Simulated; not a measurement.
# What goes wrong in a band-gap calculation: CaZrS3 (Pnma)

Aim: a reference run on CaZrS3 (Pnma), then inputs with one mistake each.

Calculated with an electronic-structure code; DFT, LDA, plane waves, PAW.

### 1. The structure

The structure is orthorhombic, space group Pnma (No. 62). The conventional cell has a = 7.082 Å, b = 9.662 Å, c = 6.588 Å, α = 90.00°, β = 90.00°, γ = 90.00°. Nearest to Ca lie 8 S at 2.83 to 3.42 Å. Nearest to Zr lie 6 S at 2.56 to 2.58 Å. Nearest to S lie 2 Zr at 2.56 to 2.58 Å and 3 Ca at 2.87 to 3.42 Å. Nearest to S lie 2 Zr at 2.56 Å and 2 Ca at 2.83 to 2.84 Å. Farther neighbours and most contacts between anions are not listed.

The cell and positions are those that the Materials Project relaxed with its own functionals (PBE, PBE+U or r2SCAN), kept fixed. The default PAW set here is soft_2. Its files were made with PBE.

### 2. The sound run: LDA bands

Levels along a band path, at the cheap level, show where the edges lie and whether the meshes to come will hold them.

Contents of input.yaml:

```yaml
crystal:
  lattice:
    - [7.082334, 0.0, 0.0]
    - [0.0, 9.662054, 0.0]
    - [0.0, 0.0, 6.5877]
  atoms:
    - { symbol: Ca, position: [0.09278, 0.25, 0.033387] }
    - { symbol: Ca, position: [0.40722, 0.75, 0.533387] }
    - { symbol: Ca, position: [0.59278, 0.25, 0.466613] }
    - { symbol: Ca, position: [0.90722, 0.75, 0.966613] }
    - { symbol: Zr, position: [0.0, 0.0, 0.5] }
    - { symbol: Zr, position: [0.5, 0.0, 0.0] }
    - { symbol: Zr, position: [0.5, 0.5, 0.0] }
    - { symbol: Zr, position: [0.0, 0.5, 0.5] }
    - { symbol: S, position: [0.190566, 0.56411, 0.816615] }
    - { symbol: S, position: [0.309434, 0.43589, 0.316615] }
    - { symbol: S, position: [0.690566, 0.93589, 0.683385] }
    - { symbol: S, position: [0.809434, 0.06411, 0.183385] }
    - { symbol: S, position: [0.809434, 0.43589, 0.183385] }
    - { symbol: S, position: [0.690566, 0.56411, 0.683385] }
    - { symbol: S, position: [0.309434, 0.06411, 0.316615] }
    - { symbol: S, position: [0.190566, 0.93589, 0.816615] }
    - { symbol: S, position: [0.965508, 0.25, 0.625417] }
    - { symbol: S, position: [0.534492, 0.75, 0.125417] }
    - { symbol: S, position: [0.465508, 0.25, 0.874583] }
    - { symbol: S, position: [0.034492, 0.75, 0.374583] }
kpoints:
  mp_grid: { grid: [4, 4, 4] }
  band_path:
    path:
      - [[0.0, 0.0, 0.0], [0.5, 0.0, 0.0], [0.5, 0.5, 0.0], [0.0, 0.5, 0.0], [0.0, 0.0, 0.0], [0.0, 0.0, 0.5], [0.5, 0.0, 0.5], [0.5, 0.5, 0.5], [0.0, 0.5, 0.5], [0.0, 0.0, 0.5]]
      - [[0.5, 0.0, 0.0], [0.5, 0.0, 0.5]]
      - [[0.0, 0.5, 0.0], [0.0, 0.5, 0.5]]
      - [[0.5, 0.5, 0.0], [0.5, 0.5, 0.5]]
    npoints: 10
hamiltonian:
  xc: lda
scf:
  occupations: { method: fermi_dirac, width: 0.02 }
  n_extra_bands: 10
output:
  eigenvalues: true
```

On the command line:

```
$ dft run input.yaml --threads 24 --pin off --max-ram 82944MiB --backend cuda --events-out ev --progress --plain --runs-dir out --devices 1 --max-vram 78GiB
```

Numbers of over 12 decimals in the logs are rounded to 6 here.

Log:

```text
scf.n_extra_bands = 10 over 80 filled bands (N_el = 160.0): the run solves 90 bands
GPUs: using 1 of 1 available (devices: 1).
Engine: dft, aarch64-unknown-linux-gnu
Pseudopotentials: kind: paw
Pseudopotential: Ca, paw, valence charge 10, recommended cutoff 420 eV (normal), Ca.paw
Pseudopotential: Zr, paw, valence charge 12, recommended cutoff 420 eV (normal), Zr.paw
Pseudopotential: S, paw, valence charge 6, recommended cutoff 420 eV (normal), S.paw
Functional definition: SPW92
  exchange = slater_x
  correlation = pw_c
device memory: the entry about to start is reckoned to put 9.8 GiB on a device that reports 161.6 GiB free (of which the cap on the GPU budget leaves the run 78.0 GiB)
GPU FFT provider: cuFFT
GPU libraries: cuBLAS 13.8.1, cuFFT 12.4.0, cuSOLVER 12.3.2
GPU matrix products: emulated (plane waves: as basis.precision tells), large ones in fixed point in workspaces of 1.00 GiB
Crystal: 20 atoms, lattice volume = 450.796 Å³
Basis set: ecut = 420 eV, 8793 PW (Γ)
Bands: 90, of which v1, the nominal top of the filled ones, is band 80 counted from 1 (79 counted from 0)
Symmetry: 8 space group operations
Space group: Pnma (ITA 62), of the structure as read, at distance tolerance 7.7e-5 Å
k-points: 27 of 64
Non-local potential: Ca, projectors of the file, l = 0: 3, l = 1: 2, l = 2: 2
Non-local potential: Zr, projectors of the file, l = 0: 3, l = 1: 2, l = 2: 2, l = 3: 2
Non-local potential: S, projectors of the file, l = 0: 2, l = 1: 2, l = 2: 2
PAW form: soft (Blöchl's): semilocal exchange-correlation on the pseudo side does not see the compensation charge
PAW frozen core: Ca, regenerated for the run's functional, and the local potential with it (the file was generated under x = pbe(κ = 0.804, μ = 0.219515), c = pbe(β = 0.066725))
PAW frozen core: Zr, regenerated for the run's functional, and the local potential with it (the file was generated under x = pbe(κ = 0.804, μ = 0.219515), c = pbe(β = 0.066725))
PAW frozen core: S, regenerated for the run's functional, and the local potential with it (the file was generated under x = pbe(κ = 0.804, μ = 0.219515), c = pbe(β = 0.066725))
PAW one-centre angular grid: Ca, 110 points (default); XC on 64 Gauss nodes
PAW one-centre angular grid: Zr, 590 points (default); XC on 64 Gauss nodes
PAW one-centre angular grid: S, 110 points (default); XC on 64 Gauss nodes
Initial density: superposition of atomic densities (neutral atoms: chi_scale 0, normalization atom), corrected by the library's trained network
Initial wavefunctions: pseudopotential atomic-orbital guess
GPU buffer pool allocated for 155520 grid points (all kernels)
GPU transforms: local potential and band sums: pruned to the plane-wave sphere, on 48×72×45
Functional: x = slater, c = lda
SCF iter   1: F=—  HF=-33871.072114 eV  |F-HF|=—  |Δ(HF+E_count)|=         —  Δρ=7.31e-3  dr2=3.72e-1  ethr=1.77e-3  ⟨swp⟩=9.3  Hψ=11632  notcnv=0
preconditioner: auto → Resta (q_TF=auto, 2.296 Å⁻¹)  ε∞=8.1  [insulator: Δε(μ)=0.983 eV  Ē_g=6.442 eV  σ=0.020 eV  W_gap=1.00  n_scr=94 (ndim 8)  ℏωp=17.1 eV  f_vac=0.000  D(μ)=0.00/eV (n_scr^D=0)  ε∞_Penn≈8.1]
SCF iter   2: F=—  HF=-33870.998865 eV  |F-HF|=—  |Δ(HF+E_count)|=   7.32e-2  Δρ=3.14e-3  dr2=3.18e-2  ethr=2.33e-4  ⟨swp⟩=2.6  Hψ=4097  notcnv=0  defer=54
SCF iter   3: F=—  HF=-33870.992635 eV  |F-HF|=—  |Δ(HF+E_count)|=   6.23e-3  Δρ=1.41e-3  dr2=7.38e-3  ethr=1.99e-5  ⟨swp⟩=1.1  Hψ=2379  notcnv=0  defer=54
SCF iter   4: F=—  HF=-33870.991218 eV  |F-HF|=—  |Δ(HF+E_count)|=   1.42e-3  Δρ=1.51e-4  dr2=8.56e-5  ethr=4.61e-6  ⟨swp⟩=2.4  Hψ=3619  notcnv=0  defer=54
SCF iter   5: F=—  HF=-33870.991554 eV  |F-HF|=—  |Δ(HF+E_count)|=   3.36e-4  Δρ=3.42e-5  dr2=8.34e-6  ethr=5.35e-8  ⟨swp⟩=2.3  Hψ=4256  notcnv=0  defer=54
SCF iter   6: F=—  HF=-33870.991554 eV  |F-HF|=—  |Δ(HF+E_count)|=   5.86e-7  Δρ=9.06e-6  dr2=5.28e-7  ethr=5.21e-9  ⟨swp⟩=2.0  Hψ=3337  notcnv=0  defer=54
SCF iter   7: F=-33870.991554 eV  HF=-33870.991554 eV  |F-HF|=3.45e-8  |Δ(HF+E_count)|=   5.14e-9  Δρ=3.02e-6  dr2=6.86e-8  ethr=6.25e-11  ⟨swp⟩=8.9  Hψ=7611  notcnv=0
SCF 1 converged in 7 iterations: F = -33870.991554 eV  dr2 = 6.86e-8
[...]
device memory: the entry about to start is reckoned to put 39.4 GiB on a device that reports 182.4 GiB free (of which the cap on the GPU budget leaves the run 78.0 GiB)
NSCF: frozen V_eff on 124 k-points, pencils in batches of 32, up to order 396
SCF converged after 7 iterations
Free energy (F): -33870.991554 eV
Harris-Foulkes:  -33870.991554 eV  (|F-HF|=3.45e-8)
Internal energy: -33870.991554 eV  (E = F + TS)
E sigma→0 (E₀):  -33870.991554 eV
Fermi energy:    7.291963 eV
--- Per-component energies (eV) ---
  E_band       = -1197.057708
  E_kinetic    = 3723.456305
  E_local      = -7734.966120  (includes V_loc(G=0)·N_el)
  E_nonlocal   = 945.449741
  E_hartree    = 2514.534242
  E_xc         = -2342.418437
  E_vxc        = -2501.032441  (∫ρ·V_xc dr)
  E_paw        = -21483.564268  (= ΣΔE_a)
  E_vpaw       = -659.038160  (= ΣTr[D̂ρ^β])
  E_aug_tail   = 0.000088  (compensation charges beyond the density's cutoff)
  E_ewald      = -9497.935742
  E_core_change = 4.452637  (= ΣΔE_core)
  E_smearing   = -0.000000  (= −TS)
  E_closure    = -0.000000  (closes the sum)
  Σ components = -33870.991554   (vs F -33870.991554, Δ=0.00e0)
--- Band table (eV; the first three rows and the last of 27) ---
  k-point 0: bands = [... 76 lower, 6.3417, 6.5788, 6.6123, 6.7332, 7.8594, 7.9065, 7.9260, 8.1297, ... 6 higher]
  k-point 1: bands = [... 76 lower, 6.0137, 6.0359, 6.2916, 6.4465, 8.1814, 8.2062, 8.2986, 8.3868, ... 6 higher]
  k-point 2: bands = [... 76 lower, 6.0699, 6.0699, 6.1036, 6.1036, 8.5947, 8.5947, 8.7685, 8.7685, ... 6 higher]
  k-point 26: bands = [... 76 lower, 6.1012, 6.1012, 6.1012, 6.1012, 8.4711, 8.4711, 8.4711, 8.4711, ... 6 higher]
```

It took 3.5 s on 1 × NVIDIA GB200 (shared by 2 runs) with 24 threads of Arm Neoverse V2, shared host; peak memory 1.3 GiB.

The column dr2 measures how far the density is from self-consistency, as an energy; F and HF (Harris–Foulkes) agree once it is small.

Numbers from this step:

```yaml
filled_bands: 80
gap: 1.126 eV
valence_top_at: Γ
conduction_bottom_at: Γ
least_direct_gap: 1.126 eV
```

The gap is direct, at Γ.

### 3. Faulty input 1

input.yaml, as its differences from that of step 2:

```diff
@@ -30,7 +30,11 @@
     path:
-      - [[0.0, 0.0, 0.0], [0.5, 0.0, 0.0], [0.5, 0.5, 0.0], [0.0, 0.5, 0.0], [0.0, 0.0, 0.0], [0.0, 0.0, 0.5], [0.5, 0.0, 0.5], [0.5, 0.5, 0.5], [0.0, 0.5, 0.5], [0.0, 0.0, 0.5]]
-      - [[0.5, 0.0, 0.0], [0.5, 0.0, 0.5]]
-      - [[0.0, 0.5, 0.0], [0.0, 0.5, 0.5]]
-      - [[0.5, 0.5, 0.0], [0.5, 0.5, 0.5]]
-    npoints: 10
+      - [0.0, 0.0, 0.0]
+      - [0.5, 0.0, 0.0]
+      - [0.5, 0.5, 0.0]
+      - [0.0, 0.5, 0.0]
+      - [0.0, 0.0, 0.5]
+      - [0.5, 0.0, 0.5]
+      - [0.5, 0.5, 0.5]
+      - [0.0, 0.5, 0.5]
+    npoints: 1
 hamiltonian:
@@ -38,4 +42,5 @@
 scf:
-  occupations: { method: fermi_dirac, width: 0.02 }
+  occupations: { method: fixed }
   n_extra_bands: 10
+  max_iter: 2
 output:
```

Log:

```text
scf.n_extra_bands = 10 over 80 filled bands (N_el = 160.0): the run solves 90 bands
GPUs: using 1 of 1 available (devices: 1).
[... 8 set-up lines left out ...]
device memory: the entry about to start is reckoned to put 9.7 GiB on a device that reports 163.2 GiB free (of which the cap on the GPU budget leaves the run 78.0 GiB)
GPU FFT provider: cuFFT
GPU libraries: cuBLAS 13.8.1, cuFFT 12.4.0, cuSOLVER 12.3.2
GPU matrix products: emulated (plane waves: as basis.precision tells), large ones in fixed point in workspaces of 1.00 GiB
Crystal: 20 atoms, lattice volume = 450.796 Å³
Basis set: ecut = 420 eV, 8793 PW (Γ)
Bands: 90, of which v1, the nominal top of the filled ones, is band 80 counted from 1 (79 counted from 0)
[... 2 set-up lines left out ...]
k-points: 27 of 64
[... 12 set-up lines left out ...]
GPU buffer pool allocated for 155520 grid points (all kernels)
GPU transforms: local potential and band sums: pruned to the plane-wave sphere, on 48×72×45
[... 1 set-up line left out ...]
SCF iter   1: F=—  HF=-33871.072627 eV  |F-HF|=—  |Δ(HF+E_count)|=         —  Δρ=7.32e-3  dr2=3.75e-1  ethr=1.77e-3  ⟨swp⟩=9.9  Hψ=26330  notcnv=0
preconditioner: auto → Resta (q_TF=auto, 2.296 Å⁻¹)  ε∞=8.1  [insulator: Δε(μ)=0.983 eV  Ē_g=6.442 eV  n_scr=94 (ndim 8)  ℏωp=17.1 eV  f_vac=0.000  ε∞_Penn≈8.1]
SCF iter   2: F=—  HF=-33870.998794 eV  |F-HF|=—  |Δ(HF+E_count)|=   7.38e-2  Δρ=3.15e-3  dr2=3.12e-2  ethr=2.34e-4  ⟨swp⟩=6.9  Hψ=14455  notcnv=0
Error: did not converge after 2 iterations: dr2 = 3.12e-2 (threshold 1.00e-7), under the density mixer `msr1`, which `scf.mixing.algorithm: auto` chose by the deck's other keys (type `scf.mixing.algorithm: msr1` to keep it); at k-index 0, counted from 0 in this SCF's own list of k-points, the highest band that the last eigensolve's fill by count filled, 6.764193 eV, and the lowest that it left empty, 7.881093 eV, lay [...]
```

Run time: 1.6 s. Hardware: 1 × NVIDIA GB200 (shared by 2 runs) with 24 threads; peak memory 1.1 GiB.

Q: What is wrong here?

The run stopped without converging, so none of its numbers is a property of the system.

The program's message: “Error: did not converge after 2 iterations: dr2 = 3.12e-2 (threshold 1.00e-7), under the density mixer `msr1`, which `scf.mixing.algorithm: auto` chose by the deck's other keys (type `scf.mixing.algor …”

The fault: too few SCF iterations. The loop ends before the density is self-consistent.

### 4. Faulty input 2

input.yaml, as its differences from that of step 3:

```diff
@@ -27,14 +27,3 @@
 kpoints:
-  mp_grid: { grid: [4, 4, 4] }
-  band_path:
-    path:
-      - [0.0, 0.0, 0.0]
-      - [0.5, 0.0, 0.0]
-      - [0.5, 0.5, 0.0]
-      - [0.0, 0.5, 0.0]
-      - [0.0, 0.0, 0.5]
-      - [0.5, 0.0, 0.5]
-      - [0.5, 0.5, 0.5]
-      - [0.0, 0.5, 0.5]
-    npoints: 1
+  mp_grid: { grid: [3, 3, 3] }
 hamiltonian:
@@ -42,5 +31,4 @@
 scf:
-  occupations: { method: fixed }
+  occupations: { method: fermi_dirac, width: 0.02 }
   n_extra_bands: 10
-  max_iter: 2
 output:
```

Log:

```text
[...]
GPUs: using 1 of 1 available (devices: 1).
[...]
GPU FFT provider: cuFFT
GPU libraries: cuBLAS 13.8.1, cuFFT 12.4.0, cuSOLVER 12.3.2
[...]
Crystal: 20 atoms, lattice volume = 450.796 Å³
Basis set: ecut = 420 eV, 8793 PW (Γ)
Bands: 90, of which v1, the nominal top of the filled ones, is band 80 counted from 1 (79 counted from 0)
[... 1 set-up line left out ...]
[...]
k-points: 8 of 27
[...]
GPU buffer pool allocated for 155520 grid points (all kernels)
[...]
SCF iter   1: F=—  HF=-33871.049217 eV  |F-HF|=—  |Δ(HF+E_count)|=         —  Δρ=7.19e-3  dr2=3.53e-1  ethr=1.77e-3  ⟨swp⟩=8.8  Hψ=3347  notcnv=0
[...]
SCF iter   7: F=-33870.972324 eV  HF=-33870.972324 eV  |F-HF|=3.47e-8  |Δ(HF+E_count)|=   3.11e-9  Δρ=3.00e-6  dr2=6.66e-8  ethr=6.25e-11  ⟨swp⟩=9.1  Hψ=2437  notcnv=0
SCF 1 converged in 7 iterations: F = -33870.972324 eV  dr2 = 6.66e-8
[...]
SCF converged after 7 iterations
Free energy (F): -33870.972324 eV
[...]
Internal energy: -33870.972324 eV  (E = F + TS)
E sigma→0 (E₀):  -33870.972324 eV
Fermi energy:    7.291767 eV
[...]
--- Band table (eV; the first three rows and the last of 8) ---
  k-point 0: bands = [... 76 lower, 6.3438, 6.5798, 6.6135, 6.7343, 7.8564, 7.9034, 7.9227, 8.1265, ... 6 higher]
  k-point 1: bands = [... 76 lower, 6.0029, 6.0433, 6.1769, 6.3033, 8.3155, 8.3958, 8.5076, 8.5451, ... 6 higher]
  k-point 2: bands = [... 76 lower, 6.2700, 6.3158, 6.4148, 6.4252, 7.9498, 7.9527, 8.2783, 8.4651, ... 6 higher]
  k-point 7: bands = [... 76 lower, 6.0073, 6.1291, 6.1975, 6.2650, 8.2737, 8.5124, 8.6370, 8.7076, ... 6 higher]
```

Elapsed: 1.2 s, on 1 × NVIDIA GB200 (shared by 2 runs) with 24 threads; peak memory 1.1 GiB; 2.5 s of CPU time.

It printed:

```
Fermi energy     : 7.292 eV
gap              : 1.122 eV
least direct gap : 1.122 eV
```

Question: What is wrong here?

The run ended normally, though the input holds a fault or crude settings.

The fault: gap read off a coarse mesh, no band path. The gap is then the least over a few points, which may miss the edges; the density is rough too. The gap by band count reads 1.12 eV against 1.13 eV.

### 5. Faulty input 3

input.yaml, as its differences from that of step 4:

```diff
@@ -27,7 +27,7 @@
 kpoints:
-  mp_grid: { grid: [3, 3, 3] }
+  mp_grid: { grid: [4, 4, 4] }
 hamiltonian:
-  xc: lda
+  xc: hse
 scf:
-  occupations: { method: fermi_dirac, width: 0.02 }
+  occupations: { method: fixed }
   n_extra_bands: 10
```

Log:

```text
Error: YAML parse error: error: line 30 column 7: hamiltonian.xc: unknown variant `hse`, expected one of `lda`, `lda-pw`, `pw92`, `pbe`, `pbesol`, `rpbe`, `revpbe`, `blyp`, `pbe0`, `revpbe0`, `b3lyp`, `b3lyp5`, `hse06`, `wpbeh`, `hiss`, `lc_wpbe`, `cam_b3lyp`, `hf`, `r2scan`, `r2scanh`, `r2scan0`, `r2scan50`
  --> <input>:30:7
   |
28 |   mp_grid: { grid: [4, 4, 4] }
29 | hamiltonian:
30 |   xc: hse
   |       ^ hamiltonian.xc: unknown variant `hse`, expected one of `lda`, `lda-pw`, `pw92`, `pbe`, `pbesol`, `rpbe`, `revpbe`, `blyp`, `pbe0`, `revpbe0`, `b3lyp`, `b3lyp5`, `hse06`, `wpbeh`, `hiss`, `lc_wpbe`, `cam_b3lyp`, `hf`, `r2scan`, `r2scanh`, `r2scan0`, `r2scan50`
31 | scf:
32 |   occupations: { method: fixed }
   |
```

It took 0.02 s on 24 threads; peak memory 0.018 GiB.

Question: What is the fault?

The run ended with an error.

The program's message: “Error: YAML parse error: error: line 30 column 7: hamiltonian.xc: unknown variant `hse`, expected one of `lda`, `lda-pw`, `pw92`, `pbe`, `pbesol`, `rpbe`, `revpbe`, `blyp`, `pbe0`, `revpbe0`, `b3lyp`, …”

The fault: a key or word of another program. The word belongs to another program; here the wavefunction cutoff is basis.ecutwfc, the mesh kpoints.mp_grid and the screened hybrid hse06.

### 6. Results

```yaml
sound_run: gap 1.13 eV
too_few_scf_iterations: not converged
gap_read_off_a_coarse_mesh_no_band_path: converged, gap 1.12 eV
a_key_or_word_of_another_program: refused
```

1 of the 3 faulty inputs ran to the end and printed a gap: a normal exit is no proof of a sound input, and warnings, forces and pressure in the log are worth a look. One did no harm to the gap here: gap read off a coarse mesh, no band path.

[Paths, hosts, dates, memory and timing lines, banners, echoed tables and standing remarks are left out of the program output.]

[Logs are printed without paths, hosts, clocks, repeated set-up lines and the standing remarks that a program may print on its own settings, such as how far it seeks lower states.]

[Runs of the session that timed out or met a known fault of the program may be left out.]

[Cells called generated may have been cut or substituted from an entry of the Crystallography Open Database or the Materials Project.]

[Hosts, paths, dates, database ids (printed as entryN), source tags and the programs' standing remarks are cut or masked in the printed files.]
